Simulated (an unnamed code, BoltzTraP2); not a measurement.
**Band extrema and thermoelectric coefficients of ZnS**

Aim: where do the bands of ZnS have their extrema, how heavy are electrons and holes, and what Seebeck coefficient follows?

Main program and level: unnamed code; DFT PBEsol, scalar-relativistic, plane waves, PAW.

The experiments to compare with:

For ZnS, zincblende (literature value, sample not described, 19 K), “Electronic, vibrational, and thermodynamic properties of ZnS (zincblende and rocksalt structure)” (2009, arxiv:0911.5022) quotes earlier work: band gap (direct gap E0 at Gamma) 3.85 eV [literature value at 19 K; includes electron-phonon renormalization, which the paper puts …].

The database entry behind the starting cell differs from later determinations by our own check (about 0.1 % short), so it need not match the best structure at ambient conditions.

## (1) Set-up

It takes space group F-43m (No. 216, cubic). Conventional cell: a = 5.404 Å, b = 5.404 Å, c = 5.404 Å, α = 90.00°, β = 90.00°, γ = 90.00°. Nearest to Zn lie 4 S at 2.34 Å. S has 4 Zn at 2.34 Å nearest. Farther neighbours and most contacts between anions are not listed.

As a file:

```cif
data_structure
_symmetry_space_group_name_H-M 'F-43m'
_symmetry_Int_Tables_number 216
_cell_length_a 5.4040
_cell_length_b 5.4040
_cell_length_c 5.4040
_cell_angle_alpha 90.000
_cell_angle_beta 90.000
_cell_angle_gamma 90.000
_cell_volume 157.81
loop_
_atom_site_label
_atom_site_type_symbol
_atom_site_symmetry_multiplicity
_atom_site_Wyckoff_symbol
_atom_site_fract_x
_atom_site_fract_y
_atom_site_fract_z
_atom_site_occupancy
Zn1 Zn 4 c 0.25000 0.25000 0.25000 1
S1 S 4 a 0.00000 0.00000 0.00000 1
```

## (2) A first look on a coarse mesh

A cheap first run: it tells metal from semiconductor and sets the mesh and the occupations of what follows.

Contents of input.yaml:

```yaml
crystal:
  lattice:
    - [0.0, 2.702, 2.702]
    - [2.702, 0.0, 2.702]
    - [2.702, 2.702, 0.0]
  atoms:
    - { symbol: Zn, position: [0.75, 0.75, 0.75] }
    - { symbol: S, position: [0.0, 0.0, 0.0] }
kpoints:
  mp_grid: { grid: [6, 6, 6] }
hamiltonian:
  xc: pbesol
scf:
  occupations: { method: gaussian, width: 0.05 }
output:
  forces: true
  stress: true
  eigenvalues: true
```

Run with:

```
> dft run input.yaml --threads 4 --pin off --max-ram 9216MiB --backend cpu --events-out ev --progress --plain --runs-dir out
```

Numbers of over 12 decimals in the logs are rounded to 6 here.

What it wrote:

```text
Engine: dft, x86_64-unknown-linux-gnu
Pseudopotentials: kind: paw
Pseudopotential: Zn, paw, valence charge 12, recommended cutoff 420 eV (normal), Zn.paw
Pseudopotential: S, paw, valence charge 6, recommended cutoff 420 eV (normal), S.paw
Functional definition: PBEsol
  exchange = pbesol_x
  correlation = pbesol_c
Crystal: 2 atoms, lattice volume = 39.454 Å³
Basis set: ecut = 420 eV, 749 PW (Γ), exchange–correlation on 54×54×54 points (8 copies of the dense FFT grid, shifted against one another)
Bands: 13, of which v1, the nominal top of the filled ones, is band 9 counted from 1 (8 counted from 0)
Symmetry: 24 space group operations
Space group: F-43m (ITA 216), of the structure as read, at distance tolerance 3.4e-5 Å
k-points: 16 of 216 (time reversal used)
Non-local potential: Zn, projectors of the file, l = 0: 2, l = 1: 2, l = 2: 3, l = 3: 1
Non-local potential: S, projectors of the file, l = 0: 2, l = 1: 2, l = 2: 2
PAW form: soft (Blöchl's): semilocal exchange-correlation on the pseudo side does not see the compensation charge
PAW frozen core: Zn, regenerated for the run's functional, and the local potential with it (the file was generated under x = pbe(κ = 0.804, μ = 0.219515), c = pbe(β = 0.066725))
PAW frozen core: S, regenerated for the run's functional, and the local potential with it (the file was generated under x = pbe(κ = 0.804, μ = 0.219515), c = pbe(β = 0.066725))
PAW one-centre angular grid: Zn, 590 points (default); XC on 64 Gauss nodes
PAW one-centre angular grid: S, 110 points (default); XC on 64 Gauss nodes
Initial density: superposition of atomic densities (neutral atoms: chi_scale 0, normalization atom), corrected by the library's trained network
Initial wavefunctions: pseudopotential atomic-orbital guess
Functional: x = pbesol(κ = 0.804, μ = 0.123457), c = pbesol(β = 0.046)
SCF iter   1: F=—  HF=-4167.434510 eV  |F-HF|=—  |Δ(HF+E_count)|=         —  Δρ=5.34e-3  dr2=1.34e-2  ethr=1.77e-3  ⟨swp⟩=5.2  Hψ=1190  notcnv=0
preconditioner: auto → none  [insulator: Δε(μ)=1.917 eV  Ē_g=12.095 eV  σ=0.050 eV  W_gap=1.00  n_scr=14 (ndim 8)  ℏωp=25.1 eV  f_vac=0.026  D(μ)=0.00/eV (n_scr^D=0)  ε∞_Penn≈5.3]
SCF iter   2: F=—  HF=-4167.430395 eV  |F-HF|=—  |Δ(HF+E_count)|=   4.12e-3  Δρ=8.75e-4  dr2=1.52e-4  ethr=7.47e-5  ⟨swp⟩=2.9  Hψ=544  notcnv=0
SCF iter   3: F=—  HF=-4167.430425 eV  |F-HF|=—  |Δ(HF+E_count)|=   3.02e-5  Δρ=7.02e-4  dr2=1.06e-4  ethr=8.43e-7  ⟨swp⟩=2.0  Hψ=335  notcnv=0
SCF iter   4: F=—  HF=-4167.430438 eV  |F-HF|=—  |Δ(HF+E_count)|=   1.36e-5  Δρ=2.59e-4  dr2=2.15e-5  ethr=5.87e-7  ⟨swp⟩=2.0  Hψ=336  notcnv=0
SCF iter   5: F=—  HF=-4167.430426 eV  |F-HF|=—  |Δ(HF+E_count)|=   1.26e-5  Δρ=2.34e-5  dr2=1.04e-7  ethr=1.19e-7  ⟨swp⟩=2.0  Hψ=336  notcnv=0
SCF iter   6: F=-4167.430426 eV  HF=-4167.430426 eV  |F-HF|=6.08e-10  |Δ(HF+E_count)|=   1.24e-7  Δρ=4.87e-6  dr2=5.44e-9  ethr=5.56e-10  ⟨swp⟩=5.1  Hψ=1024  notcnv=0
SCF 1 converged in 6 iterations: F = -4167.430426 eV  dr2 = 5.44e-9
  greatest PAW one-centre occupation: 0.983 electrons in one spin orbital (limit 2), on the Zn atom at site 0 (counted from 0), in its partial waves of l = 2
SCF converged after 6 iterations
Free energy (F): -4167.430426 eV
Harris-Foulkes:  -4167.430426 eV  (|F-HF|=6.08e-10)
Internal energy: -4167.430426 eV  (E = F + TS)
E sigma→0 (E₀):  -4167.430426 eV
Fermi energy:    6.675496 eV
--- Per-component energies (eV) ---
  E_band       = 2.720025
  E_kinetic    = 237.948626
  E_local      = -2041.764108  (includes V_loc(G=0)·N_el)
  E_nonlocal   = 644.080701
  E_hartree    = 851.871153
  E_xc         = -231.713308
  E_vxc        = -139.792908  (∫ρ·V_xc dr)
  E_paw        = -2375.333140  (= ΣΔE_a)
  E_vpaw       = -401.496316  (= ΣTr[D̂ρ^β])
  E_aug_tail   = -0.000360  (compensation charges beyond the density's cutoff)
  E_ewald      = -1253.379294
  E_core_change = 0.859304  (= ΣΔE_core)
  E_smearing   = -0.000000  (= −TS)
  E_closure    = -0.000000  (closes the sum)
  Σ components = -4167.430426   (vs F -4167.430426, Δ=0.00e0)
--- Forces (eV/Å), atoms counted from 1 ---
  atom   1  Zn     0.00000000    -0.00000000     0.00000000
  atom   2  S     -0.00000000     0.00000000     0.00000000
  max |Σ_I F_I| component: 2.08e-17 eV/Å
--- Stress (GPa, compression-positive) ---
       -1.951297       0.000000      -0.000000
       -0.000000      -1.951297       0.000000
       -0.000000       0.000000      -1.951297
  P = ⅓ Tr σ = -1.9513 GPa (-19.513 kbar)
--- Band table (eV; the first three rows and the last of 16) ---
  k-point 0: bands = [... 5 lower, -0.1881, 5.6893, 5.6893, 5.6893, 7.6603, 11.9613, 11.9613, 11.9613]
  k-point 1: bands = [... 5 lower, -0.1901, 3.9705, 5.4394, 5.4394, 8.7935, 11.9291, 12.3639, 12.3639]
  k-point 2: bands = [... 5 lower, -0.1765, 1.7484, 5.0067, 5.0067, 9.0032, 12.6051, 12.6051, 13.3663]
  k-point 15: bands = [... 5 lower, 0.1691, 1.0600, 3.0186, 3.0507, 10.3777, 10.9456, 14.5508, 14.5593]
```

The job ended after 0.48 s (4 threads of Intel Xeon Platinum 8375C at 2.90GHz (Ice Lake), shared host; peak memory 0.35 GiB).

The column dr2 measures how far the density is from self-consistency, as an energy; F and HF (Harris–Foulkes) agree once it is small.

This step gave:

| Property | Result |
| --- | --- |
| free energy | -4167.4304 eV |
| pressure | -1.951 GPa |
| energy per atom | -2083.7152 eV |
| volume per atom | 19.73 Å³ |
| VBM k | 0, 0, 0 |
| CBM k | 0, 0, 0 |
| gap on the ground-state mesh | 1.971 eV |
| direct gap on the ground-state mesh | 1.971 eV |

The cell starts stretched (-2.0 GPa), and the mesh shows a gap of 1.97 eV.

## (3) Run at the given cell

The cell keeps its given size, so that the results do not carry the functional's error in volume. Symmetry or small forces leave the ions in place.

input.yaml, the sections that differ from step 2:

```yaml
kpoints:
  mp_grid: { grid: [10, 10, 10] }
scf:
  occupations: { method: gaussian, width: 0.02 }
output:
  forces: true
  stress: true
  eigenvalues: true
  populations: true
# crystal, hamiltonian: as in step 2
```

What it wrote:

```text
[...]
Crystal: 2 atoms, lattice volume = 39.454 Å³
Basis set: ecut = 420 eV, 749 PW (Γ), exchange–correlation on 54×54×54 points (8 copies of the dense FFT grid, shifted against one another)
Bands: 13, of which v1, the nominal top of the filled ones, is band 9 counted from 1 (8 counted from 0)
Symmetry: 24 space group operations
[...]
k-points: 47 of 1000 (time reversal used)
[...]
SCF iter   1: F=—  HF=-4167.438363 eV  |F-HF|=—  |Δ(HF+E_count)|=         —  Δρ=5.48e-3  dr2=1.43e-2  ethr=1.77e-3  ⟨swp⟩=5.7  Hψ=3701  notcnv=0
[...]
SCF iter   6: F=-4167.433970 eV  HF=-4167.433970 eV  |F-HF|=1.48e-9  |Δ(HF+E_count)|=   1.33e-7  Δρ=4.96e-6  dr2=5.55e-9  ethr=5.56e-10  ⟨swp⟩=5.0  Hψ=2914  notcnv=0
SCF 1 converged in 6 iterations: F = -4167.433970 eV  dr2 = 5.55e-9
[...]
SCF converged after 6 iterations
Free energy (F): -4167.433970 eV
[...]
Internal energy: -4167.433970 eV  (E = F + TS)
E sigma→0 (E₀):  -4167.433970 eV
Fermi energy:    6.672667 eV
[...]
--- Stress (GPa, compression-positive) ---
       -1.972553       0.000000      -0.000000
        0.000000      -1.972553       0.000000
       -0.000000       0.000000      -1.972553
  P = ⅓ Tr σ = -1.9726 GPa (-19.726 kbar)
--- Band table (eV; the first three rows and the last of 47) ---
  k-point 0: bands = [... 5 lower, -0.1882, 5.6864, 5.6864, 5.6864, 7.6587, 11.9604, 11.9604, 11.9604]
  k-point 1: bands = [... 5 lower, -0.1895, 4.8720, 5.5876, 5.5876, 8.2896, 11.8636, 12.1317, 12.1317]
  k-point 2: bands = [... 5 lower, -0.1897, 3.5011, 5.3482, 5.3482, 8.9447, 12.0839, 12.4715, 12.4715]
  k-point 46: bands = [... 5 lower, 0.1977, 1.0532, 2.9359, 2.9742, 10.8423, 11.3416, 13.9074, 14.0858]
--- Löwdin populations: 2 sites ---
  site symbol       q [e]
     0     Zn     10.7310
     1      S      7.0645
  spilling = 0.011358 (of n_electrons = 18.000000)
```

Elapsed: 0.93 s, on 4 threads; peak memory 0.39 GiB; 2.9 s of CPU time.

Numbers from this step:

| Quantity | Value |
| --- | --- |
| free energy | -4167.4340 eV |
| pressure | -1.973 GPa |
| energy per atom | -2083.7170 eV |
| gap on the ground-state mesh | 1.972 eV |
| direct gap on the ground-state mesh | 1.972 eV |

The value for the gap on the ground-state mesh stays at 1.97 eV, as in step 2 (changed since: k-mesh 10×10×10 and smearing width 0.02 eV).

## (4) Bands over the whole zone

A mesh of 22×22×22 points at fixed density shows where the extrema lie and feeds the interpolation.

input.yaml, the sections that differ from step 3:

```yaml
kpoints:
  mp_grid: { grid: [10, 10, 10] }
  band_path:
    path:
      - [[0.0, 0.0, 0.0], [-0.5, -0.5, 0.0], [-0.375, -0.375, 0.25]]
      - [[-0.375, 0.0, 0.375], [0.0, 0.0, 0.0], [0.0, 0.0, 0.5], [-0.5, -0.25, 0.25], [-0.5, -0.5, 0.0]]
    npoints: 8
scf:
  occupations: { method: gaussian, width: 0.01 }
  n_extra_bands: 8
output:
  eigenvalues: true
  boltztrap: { nscf_kmesh: [22, 22, 22] }
checkpoint:
  read: start.run
  write: ck
  compress: false
  write_wavefunctions: false
  write_every: 100000
# crystal, hamiltonian: as in step 3
```

What it wrote:

```text
Warning: checkpoint.read: basis.xc_grid differs: saved 2, current 1 (points along each axis for each point of the dense box; where the key is left out runs that use forces, runs that use the stress, dielectric runs by a finite field, finite-displacement phonons, runs of phonons.displacement_patterns under a GGA or a meta-GGA, phonons by method: dfpt, dielectric runs by the response, runs on support functions, runs on [...]
[...]
Crystal: 2 atoms, lattice volume = 39.454 Å³
Basis set: ecut = 420 eV, 749 PW (Γ)
Bands: 17, of which v1, the nominal top of the filled ones, is band 9 counted from 1 (8 counted from 0)
Symmetry: 24 space group operations
[...]
k-points: 47 of 1000 (time reversal used)
[...]
iter 1 solved again at ethr=2.60e-7 eV; its pass at ethr=3.10e-3 eV (dr2=4.69e-5 eV) is discarded
SCF iter   1: F=—  HF=-4167.434003 eV  |F-HF|=—  |Δ(HF+E_count)|=         —  Δρ=5.06e-6  dr2=5.44e-9  ethr=2.60e-7  ⟨swp⟩=3.1  Hψ=7007  notcnv=0
eigensolver tolerance schedule: the retry pair's looser diagonalisation over-reported the residual by 8609.85 of it (diagonalisation noise at 2.61 of the residual, at the tolerance the schedule requests for it); recorded, not acted on — ethr = c·dr2/N_el stays at c = 1.0e-1
[...]
SCF iter   2: F=-4167.434003 eV  HF=-4167.434003 eV  |F-HF|=8.03e-10  |Δ(HF+E_count)|=   4.81e-9  Δρ=2.88e-6  dr2=1.80e-9  ethr=3.02e-11  ⟨swp⟩=3.6  Hψ=2240  notcnv=0
SCF 1 converged in 2 iterations: F = -4167.434003 eV  dr2 = 1.80e-9
[...]
NSCF: frozen V_eff on 50 k-points
[...]
SCF converged after 2 iterations
Free energy (F): -4167.434003 eV
[...]
Internal energy: -4167.434003 eV  (E = F + TS)
E sigma→0 (E₀):  -4167.434003 eV
Fermi energy:    6.672541 eV
[...]
--- Band table (eV; the first three rows and the last of 47) ---
  k-point 0: bands = [... 5 lower, -0.1883, 5.6863, 5.6863, 5.6863, 7.6587, 11.9603, 11.9603, 11.9603, ... 4 higher]
  k-point 1: bands = [... 5 lower, -0.1897, 4.8720, 5.5875, 5.5875, 8.2895, 11.8635, 12.1317, 12.1317, ... 4 higher]
  k-point 2: bands = [... 5 lower, -0.1898, 3.5011, 5.3481, 5.3481, 8.9447, 12.0838, 12.4715, 12.4715, ... 4 higher]
  k-point 46: bands = [... 5 lower, 0.1976, 1.0531, 2.9359, 2.9742, 10.8423, 11.3416, 13.9074, 14.0858, ... 4 higher]
```

Run time: 3.2 s. Hardware: 4 threads; peak memory 0.41 GiB; 12 s of CPU time.

The electronic bands at the labelled points (eV, zero at the Fermi level of the run; v1 is the highest filled band, c1 the lowest empty one):

```csv
point,v3,v2,v1,c1,c2,c3,c4
Γ,-0.99,-0.99,-0.99,0.99,5.29,5.29,5.29
halfway,-3.59,-2.24,-2.24,3.34,3.50,7.43,7.43
X,-5.59,-3.23,-3.23,2.25,2.97,9.82,10.85
halfway,-5.60,-3.62,-3.12,2.57,3.50,9.15,9.94
U,-5.66,-4.15,-2.81,3.00,4.88,8.22,8.66
jump to K,-5.66,-4.15,-2.81,3.00,4.88,8.22,8.66
halfway,-4.12,-2.72,-1.48,3.40,5.30,5.92,6.21
Γ,-0.99,-0.99,-0.99,0.99,5.29,5.29,5.29
halfway,-3.86,-1.46,-1.46,2.37,5.81,5.91,5.91
L,-6.35,-1.86,-1.86,2.20,5.81,5.81,7.70
halfway,-5.93,-3.37,-2.47,3.78,4.82,6.73,7.90
W,-5.62,-3.79,-3.74,4.57,4.99,6.74,7.05
halfway,-5.61,-3.52,-3.50,3.13,3.77,8.53,8.79
X,-5.59,-3.23,-3.23,2.25,2.97,9.82,10.85
```

The electronic bands as a text plot (rows in eV, shown from -6.3 to 5.3 only):

```
    5.0 |++               +      ++++++++++          ++ ++++
    4.6 |  ++            +                             ++++++
    4.1 |    +                                         +    +
    3.6 |     ++++     ++  ++++++                     +      ++
    3.1 |    ++++++++++  ++                          +       + ++
    2.6 |         +    ++        ++                 +         ++
    2.1 |  ++      ++++            ++      +++++++++            +
    1.7 |                            +   ++
    1.2 |++                           +++
    0.7 |
    0.2 |
   -0.3 |
   -0.8 |*                           ***
   -1.3 | ***                   ******  *****
   -1.7 |    *                **             *******
   -2.2 |  ** **            **   ****    **       *****
   -2.7 |    *  **       ***    *                    * *
   -3.2 |         *******     ** **        *          * *     ***
   -3.7 |     **       **   **              *          * *****
   -4.2 |       **       ***    *                       **
   -4.6 |                     **             **
   -5.1 |         *         **
   -5.6 |          *********                   *       **********
   -6.1 |                                       *******
         Γ           X  U|K            Γ         L        W     X
```

The path shows a direct gap of 1.97 eV (valence top at Γ, conduction bottom at Γ).

## (5) Effective masses

Central differences along 13 directions give the curvature at each extremum. Two step lengths are used, which the caption names.

input.yaml, the sections that differ from step 4:

```yaml
kpoints:
  mp_grid: { grid: [10, 10, 10] }
output:
  eigenvalues: true
  eigenstates:
    kpoints:
      - [0.0, 0.0, 0.0]
      - [0.0, 0.003440293, 0.003440293]
      - [0.003440293, 0.0, 0.003440293]
      - [0.003440293, 0.003440293, 0.0]
      - [0.002432655, 0.002432655, 0.004865309]
      - [-0.002432655, 0.002432655, 0.0]
      - [0.002432655, 0.004865309, 0.002432655]
      - [-0.002432655, 0.0, 0.002432655]
      [... 98 more points cut here ...]
# crystal, hamiltonian, scf, checkpoint: as in step 4
```

What it wrote:

```text
[...]
Crystal: 2 atoms, lattice volume = 39.454 Å³
Basis set: ecut = 420 eV, 749 PW (Γ)
Bands: 17, of which v1, the nominal top of the filled ones, is band 9 counted from 1 (8 counted from 0)
Symmetry: 24 space group operations
[...]
k-points: 47 of 1000 (time reversal used)
[...]
SCF iter   2: F=-4167.434003 eV  HF=-4167.434003 eV  |F-HF|=8.03e-10  |Δ(HF+E_count)|=   4.81e-9  Δρ=2.88e-6  dr2=1.80e-9  ethr=3.02e-11  ⟨swp⟩=3.6  Hψ=2240  notcnv=0
SCF 1 converged in 2 iterations: F = -4167.434003 eV  dr2 = 1.80e-9
[...]
SCF converged after 2 iterations
Free energy (F): -4167.434003 eV
[...]
Internal energy: -4167.434003 eV  (E = F + TS)
E sigma→0 (E₀):  -4167.434003 eV
Fermi energy:    6.672541 eV
[...]
--- Band table (eV; the first three rows and the last of 47) ---
  k-point 0: bands = [... 5 lower, -0.1883, 5.6863, 5.6863, 5.6863, 7.6587, 11.9603, 11.9603, 11.9603, ... 4 higher]
  k-point 1: bands = [... 5 lower, -0.1897, 4.8720, 5.5875, 5.5875, 8.2895, 11.8635, 12.1317, 12.1317, ... 4 higher]
  k-point 2: bands = [... 5 lower, -0.1898, 3.5011, 5.3481, 5.3481, 8.9447, 12.0838, 12.4715, 12.4715, ... 4 higher]
  k-point 46: bands = [... 5 lower, 0.1976, 1.0531, 2.9359, 2.9742, 10.8423, 11.3416, 13.9074, 14.0858, ... 4 higher]
```

The job ended after 1.6 s (4 threads; peak memory 0.38 GiB).

This step gave:

| Item | Value |
| --- | --- |
| gap | 1.972 eV |
| least direct gap at the extrema | 1.972 eV |

Principal masses from central differences at 0.008 and 0.03 1/Å; none where several bands meet, where no mass tensor could be fitted or where the gap at the point is too small for a parabola. Band extrema:

```csv
band,point,k1,k2,k3,valleys in the zone,degeneracy,E - E_VBM (eV),direct gap there (eV),m1 (m_e),m2 (m_e),m3 (m_e),DOS mass of one valley (m_e),conductivity mass (m_e),non-parabolicity (1/eV)
conduction,Γ,0,0,0,1,1,1.972,1.972,0.162,0.162,0.162,0.162,0.162,-
valence,Γ,0,0,0,1,3,0,1.972,-,-,-,-,-,-
```

Cartesian directions of the cell. Directional masses, by row:

```csv
band,point,branch from the edge,offset from the edge (eV),m along 100 (m_e),m along 010 (m_e),m along 001 (m_e),m along 110 (m_e),m along 101 (m_e),m along 011 (m_e),m along 111 (m_e)
conduction,Γ,1,0,0.161,0.161,0.161,0.162,0.162,0.162,0.162
valence,Γ,1,0,0.685,0.685,0.685,3.52,3.52,3.52,1.48
valence,Γ,2,0,0.685,0.685,0.685,0.684,0.684,0.684,1.48
valence,Γ,3,0,0.175,0.175,0.175,0.145,0.145,0.145,0.137
```

Band alignment, in eV, zero at the valence-band maximum:

```
              energy (eV)
conduction Γ         1.97
   valence Γ         0.00
   valence Γ         0.00
   valence Γ         0.00
```

The refined gap is 1.972 eV, within a few meV of the value on the ground-state mesh. The valence top is threefold here, which spin–orbit coupling would split.

(Part 1 of 2 ends here.)

[Launcher and loader lines and one remark on files are left out of these logs.]

[Logs are printed without paths, hosts, clocks, repeated set-up lines and the standing remarks that a program may print on its own settings, such as how far it seeks lower states.]

[Hosts, paths, dates, database ids (printed as entryN), source tags and the programs' standing remarks are cut or masked in the printed files.]
